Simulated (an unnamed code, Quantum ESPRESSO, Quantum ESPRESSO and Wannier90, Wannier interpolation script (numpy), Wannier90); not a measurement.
# Berry curvature and Hall response of MnSe

Aim: the intrinsic anomalous Hall and Nernst conductivities of MnSe, and how far they are converged.

Method: PBE, plane waves, spinors with spin–orbit coupling; Wannier interpolation, in Quantum ESPRESSO and Wannier90.

The database entry behind the starting cell is an old determination (1938), so it need not match the best structure at ambient conditions.

## Step 1: The starting structure

Symmetry: F-43m, No. 216, cubic system. Conventional cell: a = 5.820 Å, b = 5.820 Å, c = 5.820 Å, α = 90.00°, β = 90.00°, γ = 90.00°. Nearest to Mn lie 4 Se at 2.52 Å. Nearest to Se lie 4 Mn at 2.52 Å. Farther neighbours and most contacts between anions are not listed.

The cell is taken from the Crystallography Open Database. 

## Step 2: The state with spin–orbit coupling

Without spin–orbit coupling the anomalous Hall conductivity of a collinear magnet vanishes, so the run uses two-component states. It also sets the energy scale for the windows of the Wannier step. With the coupling on, the direction of the moments lowers the symmetry and decides which components may be finite.

Starting order: parallel moments, majority spin along (0.00, 1.00, 0.00).

scf.in

```
&control
  calculation = 'scf', prefix = 'w', outdir = './tmp', pseudo_dir = './pseudo'
/
&system
  ibrav = 0, nat = 2, ntyp = 2
  ecutwfc = 98
  occupations = 'smearing', smearing = 'fd', degauss = 0.003675
  nbnd = 41
  noncolin = .true., lspinorb = .true.
  starting_magnetization(1) = 0.450, angle1(1) = 90.0000, angle2(1) = 90.0000
/
&electrons
  conv_thr = 1e-09, mixing_beta = 0.4, mixing_mode = 'plain', electron_maxstep = 100
/
CELL_PARAMETERS angstrom
 0.00000000 2.91000000 2.91000000
 2.91000000 0.00000000 2.91000000
 2.91000000 2.91000000 0.00000000
ATOMIC_SPECIES
 Mn 1.0 Mn.upf
 Se 1.0 Se.upf
ATOMIC_POSITIONS crystal
 Mn 0.00000000 0.00000000 0.00000000
 Se 0.25000000 0.25000000 0.25000000
K_POINTS automatic
 4 4 4 0 0 0
```

On the command line:

```console
$ OMP_NUM_THREADS=1 mpirun -n 2 pw.x -nk 2 -in scf.in > scf.out
```

Output:

```text
[excerpt: banner, timings and solver notes left out]
Program PWSCF v.7.5 starts
     bravais-lattice index     =            0
     lattice parameter (alat)  =       7.7769  a.u.
     unit-cell volume          =     332.5872 (a.u.)^3
     number of atoms/cell      =            2
     number of atomic types    =            2
     number of electrons       =        31.00
     number of Kohn-Sham states=           41
     kinetic-energy cutoff     =      98.0000  Ry
     charge density cutoff     =     392.0000  Ry
     scf convergence threshold =      1.0E-09
     mixing beta               =       0.4000
     number of iterations used =            8  plain     mixing
     Exchange-correlation= PBE
                           (   1   4   3   4   0   0   0)
     Noncollinear calculation with spin-orbit
     celldm(1)=   7.776906  celldm(2)=   0.000000  celldm(3)=   0.000000
     celldm(4)=   0.000000  celldm(5)=   0.000000  celldm(6)=   0.000000
     crystal axes: (cart. coord. in units of alat)
               a(1) = (   0.000000   0.707107   0.707107 )
               a(2) = (   0.707107   0.000000   0.707107 )
               a(3) = (   0.707107   0.707107   0.000000 )
     reciprocal axes: (cart. coord. in units 2 pi/alat)
               b(1) = ( -0.707107  0.707107  0.707107 )
               b(2) = (  0.707107 -0.707107  0.707107 )
               b(3) = (  0.707107  0.707107 -0.707107 )
     PseudoPot. # 1 for Mn read from file:
     ./pseudo/Mn.upf
     Pseudo is Norm-conserving + core correction, Zval = 15.0
     Generated using ONCVPSP code by D. R. Hamann
     PseudoPot. # 2 for Se read from file:
     ./pseudo/Se.upf
     Pseudo is Norm-conserving + core correction, Zval = 16.0
     Generated using ONCVPSP code by D. R. Hamann
     atomic species   valence    mass     pseudopotential
     Mn               15.00     1.00000     Mn( 1.00)
     Se               16.00     1.00000     Se( 1.00)
      8 Sym. Ops. (no inversion) found
   Cartesian axes
     site n.     atom                  positions (alat units)
         1        Mn     tau(   1) = (   0.0000000   0.0000000   0.0000000  )
         2        Se     tau(   2) = (   0.3535534   0.3535534   0.3535534  )
     number of k points=    16  Fermi-Dirac smearing, width (Ry)=  0.0037
                       cart. coord. in units 2pi/alat
        k(    1) = (   0.0000000   0.0000000   0.0000000), wk =   0.0156250
        k(    2) = (   0.1767767   0.1767767  -0.1767767), wk =   0.1250000
[... cut ...]
   -73.3027 -68.9804 -42.7074 -42.3032 -41.8012 -39.7076 -39.7017 -39.6974
   -39.6906 -38.8186 -38.8148 -38.8077 -38.8006 -38.8003 -38.7906 -37.9697
   -37.5650 -37.2089  -4.5498  -4.3726   2.8764   3.6747   4.4272   4.5410
     5.2495   5.3787   5.3870   5.5926   5.6781   6.3074   6.4155   8.6416
     9.4010   9.7966   9.8273   9.8736  11.0122  12.4730  12.7107  14.0033
    17.8852
          k = 0.7071-0.3536-0.0000 (  5440 PWs)   bands (ev):
   -73.3027 -68.9804 -42.7078 -42.3027 -41.8013 -39.7074 -39.7016 -39.6965
   -39.6916 -38.8180 -38.8159 -38.8067 -38.8008 -38.8005 -38.7909 -37.9729
   -37.5612 -37.2096  -4.5444  -4.3718   3.5691   3.6285   4.3788   4.4462
     4.5662   5.2480   5.3441   5.4666   5.5364   5.7198   6.6402   8.6591
     9.1839   9.7221   9.9701  10.4699  13.1705  14.2010  14.4312  14.7653
    15.6251
          k = 0.7071-0.0000 0.3536 (  5440 PWs)   bands (ev):
   -73.3027 -68.9804 -42.7076 -42.3029 -41.8014 -39.7073 -39.7017 -39.6972
   -39.6909 -38.8184 -38.8153 -38.8074 -38.8007 -38.7999 -38.7913 -37.9702
   -37.5632 -37.2099  -4.5469  -4.3691   3.5813   3.6316   4.3532   4.4760
     4.5593   5.2036   5.3494   5.4592   5.5360   5.7461   6.6388   8.6701
     9.2226   9.7191   9.9510  10.4405  13.1665  14.2827  14.4231  14.7429
    15.5687
     the Fermi energy is     8.6248 ev
!    total energy              =    -460.29435126 Ry
     estimated scf accuracy    <          1.4E-10 Ry
     smearing contrib. (-TS)   =      -0.00037799 Ry
     internal energy E=F+TS    =    -460.29397327 Ry
     The total energy is F=E-TS. E is the sum of the following terms:
     one-electron contribution =    -292.41778181 Ry
     hartree contribution      =     152.81139366 Ry
     xc contribution           =     -85.17209172 Ry
     ewald contribution        =    -235.51549340 Ry
     total magnetization       =    -0.00     4.90     0.00 Bohr mag/cell
     absolute magnetization    =     4.90 Bohr mag/cell
     convergence has been achieved in  11 iterations
     XML data file, charge density, pseudopotentials, collected wavefunctions
     Called by init_run:
     Called by electrons:
     Called by c_bands:
     Called by *egterg:
     Called by h_psi:
                                        0.00s GPU  (     379 calls)
     General routines
     Parallel routines
=------------------------------------------------------------------------------=
   JOB DONE.
=------------------------------------------------------------------------------=
=------------------------------------------------------------------------------=
   JOB DONE.
=------------------------------------------------------------------------------=
```

Elapsed: 68 s, on 2 MPI ranks of Arm Neoverse V2, shared host.

Numbers from this step:

```yaml
fermi_energy: 8.625 eV
magnetization: 0, 4.9, 0 μB
absolute_magnetization: 4.9 μB
```

Spin moment in the sphere by atom:

```tsv
atom	x (μB)	y (μB)	z (μB)	size
Mn1	0.00	4.23	0.00	4.23
Se2	0.00	0.09	0.00	0.09
```

The run ends ferromagnetic, in the typed pattern.

## Step 3: Reference path

A path that lies mostly off the mesh serves as the test of the interpolation.

bands.in

```
&control
  calculation = 'bands', prefix = 'w', outdir = './tmp', pseudo_dir = './pseudo', verbosity = 'low'
/
&system
  ibrav = 0, nat = 2, ntyp = 2
  ecutwfc = 98
  occupations = 'smearing', smearing = 'fd', degauss = 0.003675
  nbnd = 41
  noncolin = .true., lspinorb = .true.
  starting_magnetization(1) = 0.450, angle1(1) = 90.0000, angle2(1) = 90.0000
/
&electrons
  conv_thr = 1e-09, mixing_beta = 0.4, mixing_mode = 'plain', electron_maxstep = 100, diago_full_acc = .true.
/
CELL_PARAMETERS angstrom
 0.00000000 2.91000000 2.91000000
 2.91000000 0.00000000 2.91000000
 2.91000000 2.91000000 0.00000000
ATOMIC_SPECIES
 Mn 1.0 Mn.upf
 Se 1.0 Se.upf
ATOMIC_POSITIONS crystal
 Mn 0.00000000 0.00000000 0.00000000
 Se 0.25000000 0.25000000 0.25000000
K_POINTS crystal_b
6
 0.00000000 0.00000000 0.00000000 10
 -0.50000000 -0.50000000 0.00000000 10
 -0.37500000 -0.37500000 0.25000000 10
 -0.37500000 -0.00000000 0.37500000 10
 0.00000000 0.00000000 0.00000000 10
 0.00000000 0.00000000 0.50000000 10
```

On the command line:

```console
$ OMP_NUM_THREADS=1 mpirun -n 2 pw.x -nk 2 -in bands.in > bands.out
```

Output:

```text
[excerpt: banner, timings and solver notes left out]
[banner, memory and clock lines left out]
     bravais-lattice index     =            0
     lattice parameter (alat)  =       7.7769  a.u.
     unit-cell volume          =     332.5872 (a.u.)^3
     number of atoms/cell      =            2
     number of atomic types    =            2
     number of electrons       =        31.00
     number of Kohn-Sham states=           41
     kinetic-energy cutoff     =      98.0000  Ry
     charge density cutoff     =     392.0000  Ry
     Exchange-correlation= PBE
[...]
15.4590
          k = 0.3536 0.3536-0.3536 (  5444 PWs)   bands (ev):
   -73.3027 -68.9804 -42.7075 -42.3027 -41.8014 -39.7071 -39.7013 -39.6970
   -39.6910 -38.8180 -38.8151 -38.8073 -38.8006 -38.8003 -38.7914 -37.9692
   -37.5617 -37.2094  -4.7492  -4.5585   3.0345   3.5764   4.0526   4.0665
     5.2745   5.2998   5.4922   5.6178   5.7263   7.7811   7.8607   9.4370
     9.5383   9.5593  10.6110  10.6139  11.1128  12.2230  14.5002  14.5203
    15.5198
     XML data file, pseudopotentials, collected wavefunctions
                                        0.00s GPU  (    1158 calls)
                                        0.00s GPU  (    1158 calls)
```

Elapsed: 2.2 min, on 2 MPI ranks; 4.5 min of CPU time.

## Step 4: States on the Wannier mesh

This interface needs every point of a uniform mesh, without symmetry, and many empty states for the outer window.

nscf.in

```
&control
  calculation = 'nscf', prefix = 'w', outdir = './tmp', pseudo_dir = './pseudo', verbosity = 'low'
/
&system
  ibrav = 0, nat = 2, ntyp = 2
  ecutwfc = 98
  occupations = 'smearing', smearing = 'fd', degauss = 0.003675
  nbnd = 50
  noncolin = .true., lspinorb = .true.
  starting_magnetization(1) = 0.450, angle1(1) = 90.0000, angle2(1) = 90.0000
  nosym = .true., noinv = .true.
/
&electrons
  conv_thr = 1e-09, mixing_beta = 0.4, mixing_mode = 'plain', electron_maxstep = 100, diago_full_acc = .true.
/
CELL_PARAMETERS angstrom
 0.00000000 2.91000000 2.91000000
 2.91000000 0.00000000 2.91000000
 2.91000000 2.91000000 0.00000000
ATOMIC_SPECIES
 Mn 1.0 Mn.upf
 Se 1.0 Se.upf
ATOMIC_POSITIONS crystal
 Mn 0.00000000 0.00000000 0.00000000
 Se 0.25000000 0.25000000 0.25000000
K_POINTS crystal
64
 0.0000000000 0.0000000000 0.0000000000 0.01562500
 0.0000000000 0.0000000000 0.2500000000 0.01562500
 0.0000000000 0.0000000000 0.5000000000 0.01562500
 ... (the rest of the uniform mesh)
```

On the command line:

```console
$ OMP_NUM_THREADS=1 mpirun -n 2 pw.x -nk 2 -in nscf.in > nscf.out
```

Output:

```text
[excerpt: banner, timings and solver notes left out]
[banner, memory and clock lines left out]
     bravais-lattice index     =            0
     lattice parameter (alat)  =       7.7769  a.u.
     unit-cell volume          =     332.5872 (a.u.)^3
     number of atoms/cell      =            2
     number of atomic types    =            2
     number of electrons       =        31.00
     number of Kohn-Sham states=           50
     kinetic-energy cutoff     =      98.0000  Ry
     charge density cutoff     =     392.0000  Ry
[...]
-37.5603 -37.2081  -5.0715  -4.8600   3.4325   3.9504   3.9875   4.4814
     5.1972   5.2150   5.5996   5.7107   6.6744   8.2840   8.3736   9.3905
     9.4077  10.2309  10.9048  11.1630  11.1884  11.8368  14.2991  14.5970
    14.6328  15.0875  15.6761  15.7057  18.0866  18.0955  18.3947  19.0027
    19.0123  19.2724
     the Fermi energy is     8.6248 ev
     (compare with:     8.6248 eV, computed in scf)
     XML data file, pseudopotentials, collected wavefunctions
                                        0.00s GPU  (    1407 calls)
                                        0.00s GPU  (    1407 calls)
```

The job ended after 3.6 min (2 MPI ranks; 7.2 min of CPU time).

## Step 5: Overlaps, projections and spin matrices

Overlaps between neighbouring points give spreads and the position operator; the spin matrices serve the spin current.

pw2wan.in

```
&inputpp
  outdir = './tmp', prefix = 'w', seedname = 'w'
  write_mmn = .true., write_amn = .true., write_spn = .true., spn_formatted = .true.
/
```

On the command line:

```console
$ OMP_NUM_THREADS=1 mpirun -n 2 pw2wannier90.x -in pw2wan.in > pw2wannier90.out
```

Output:

```text
[excerpt: banner, timings and solver notes left out]
[banner, memory and clock lines left out]
     Reading nscf_save data
     ./tmp/w.save/
     IMPORTANT: XC functional enforced from input :
     Exchange-correlation= PBE
                           (   1   4   3   4   0   0   0)
     Any further DFT definition will be discarded
     Please, verify this is what you really want
     Reading collected, re-writing distributed wavefunctions
      Spin CASE ( non-collinear )
  Wannier mode is: standalone
  -----------------
  *** Reading nnkp
  -----------------
[...]
0.000000    0.000000    0.000000  2  1  1    1.000000
[... cut ...]
  *** Compute  A projections
  Number of local k points =       64
  AMN calculated
  ---------------
  *** Compute  M
  ---------------
  Number of local k points =       64
  MMN calculated
  ------------------
  *** Compute  Spin
  ------------------
  Number of local k points =       64
  SPIN calculated
  *** Orbital terms are not computed
  *** SHC terms are not computed
  ----------------
  *** Write bands
  ----------------
  *** Plot info is not printed
  *** Parity info is not printed
  ------------
  *** Stop pp
  ------------
     Internal routines:
     Internal routines:
```

Run time: 46 s. Hardware: 2 MPI ranks; 92 s of CPU time.

## Step 6: Wannier90

The subspace is chosen for smoothness across the zone with the frozen states kept; with no localisation steps the functions are the projections of the trial orbitals on that subspace.

w.win

```
num_wann = 20
num_bands = 32
exclude_bands = 1-18
dis_win_max = 19.22
dis_froz_max = 11.56
dis_num_iter = 40
dis_conv_tol = 1e-7
dis_mix_ratio = 0.8
num_iter = 0
conv_tol = 1e-6
conv_window = 4
num_print_cycles = 50
guiding_centres = true
spinors = true
spn_formatted = true
write_u_matrices = true
begin projections
f=0.000000,0.000000,0.000000:s;d
f=0.250000,0.250000,0.250000:s;p
end projections
begin unit_cell_cart
ang
 0.00000000 2.91000000 2.91000000
 2.91000000 0.00000000 2.91000000
 2.91000000 2.91000000 0.00000000
end unit_cell_cart
begin atoms_frac
Mn 0.00000000 0.00000000 0.00000000
Se 0.25000000 0.25000000 0.25000000
end atoms_frac
mp_grid = 4 4 4
begin kpoints
 0.0000000000 0.0000000000 0.0000000000
 0.0000000000 0.0000000000 0.2500000000
 0.0000000000 0.0000000000 0.5000000000
 ... (the rest of the uniform mesh)
end kpoints
```

On the command line:

```console
$ OMP_NUM_THREADS=1 mpirun -n 2 wannier90.x w > wannier90.out
```

Output:

```text
[excerpt: banners, tables of k-points and intermediate centres left out]
                                    SYSTEM
                                    ------
                              Lattice Vectors (Ang)
                    a_1     0.000000   2.910000   2.910000
                    a_2     2.910000   0.000000   2.910000
                    a_3     2.910000   2.910000   0.000000
                   Unit Cell Volume:      49.28434  (Ang^3)
                        Reciprocal-Space Vectors (Ang^-1)
                    b_1    -1.079585   1.079585   1.079585
                    b_2     1.079585  -1.079585   1.079585
                    b_3     1.079585   1.079585  -1.079585
 *----------------------------------------------------------------------------*
 |   Site       Fractional Coordinate          Cartesian Coordinate (Ang)     |
 +----------------------------------------------------------------------------+
 | mn   1   0.00000   0.00000   0.00000   |    0.00000   0.00000   0.00000    |
 | se   1   0.25000   0.25000   0.25000   |    1.45500   1.45500   1.45500    |
 *----------------------------------------------------------------------------*
                                ------------
                                K-POINT GRID
[... cut ...]
  WF centre and spread    2  (  0.062649, -0.009802,  0.007728 )     4.41791156
  WF centre and spread    3  (  0.000162,  0.000035,  0.000020 )     0.77300477
  WF centre and spread    4  ( -0.000178,  0.000023,  0.000011 )     0.78256836
  WF centre and spread    5  (  0.000089, -0.000000,  0.000004 )     0.82829716
  WF centre and spread    6  ( -0.000037, -0.000000,  0.000002 )     0.82831703
  WF centre and spread    7  (  0.000243,  0.000001,  0.000003 )     0.82796139
  WF centre and spread    8  (  0.000173, -0.000000,  0.000004 )     0.82851666
  WF centre and spread    9  (  0.000164,  0.000112, -0.000015 )     0.77711651
  WF centre and spread   10  (  0.000020,  0.000065, -0.000001 )     0.77744662
  WF centre and spread   11  (  0.000041, -0.000001,  0.000025 )     0.82810325
  WF centre and spread   12  (  0.000022,  0.000002,  0.000022 )     0.82857674
  WF centre and spread   13  (  1.454547,  1.454998,  1.454969 )     1.21095048
  WF centre and spread   14  (  1.455114,  1.454999,  1.454994 )     1.20966330
  WF centre and spread   15  (  1.453302,  1.454923,  1.455255 )     2.29277317
  WF centre and spread   16  (  1.454618,  1.455038,  1.455239 )     2.37458461
  WF centre and spread   17  (  1.457959,  1.455033,  1.454804 )     2.29109198
  WF centre and spread   18  (  1.456405,  1.454924,  1.454972 )     2.37235253
  WF centre and spread   19  (  1.450648,  1.454054,  1.454673 )     2.36442913
  WF centre and spread   20  (  1.457621,  1.454642,  1.455146 )     2.30243237
  Sum of centres and spreads ( 11.688378, 11.601648, 11.647464 )    33.08037159
         Spreads (Ang^2)       Omega I      =    23.762532069
        ================       Omega D      =     0.430187351
                               Omega OD     =     8.887652169
    Final Spread (Ang^2)       Omega Total  =    33.080371590
 Writing checkpoint file w.chk... done
 *---------------------------------------------------------------------------*
 |                               PLOTTING                                    |
 *---------------------------------------------------------------------------*
 *===========================================================================*
 *===========================================================================*
 All done: wannier90 exiting
```

Wannier90's subspace iteration was stopped at its cap, which is common practice; the check of the interpolation is the first test of the model.

Numbers from this step:

| Item | Value |
| --- | --- |
| gauge-invariant spread | 23.76 Å² |
| diagonal spread | 0.4302 Å² |
| off-diagonal spread | 8.888 Å² |
| total spread | 33.08 Å² |

(Part 1 of 3 ends here.)

[Logs and program files are shortened in this print: banners, set-up blocks, solver, clock and traceback lines can be left out without a mark of their own.]

[Logs are printed without paths, hosts, clocks, repeated set-up lines and the standing remarks that a program may print on its own settings, such as how far it seeks lower states.]

[Hosts, paths, dates, database ids (printed as entryN), source tags and the programs' standing remarks are cut or masked in the printed files.]

[Where a cell is said to come from a database of computed structures, the database is the Materials Project.]

[Lattice constants of own cells that a recipe calls measured were typed without a cited source.]
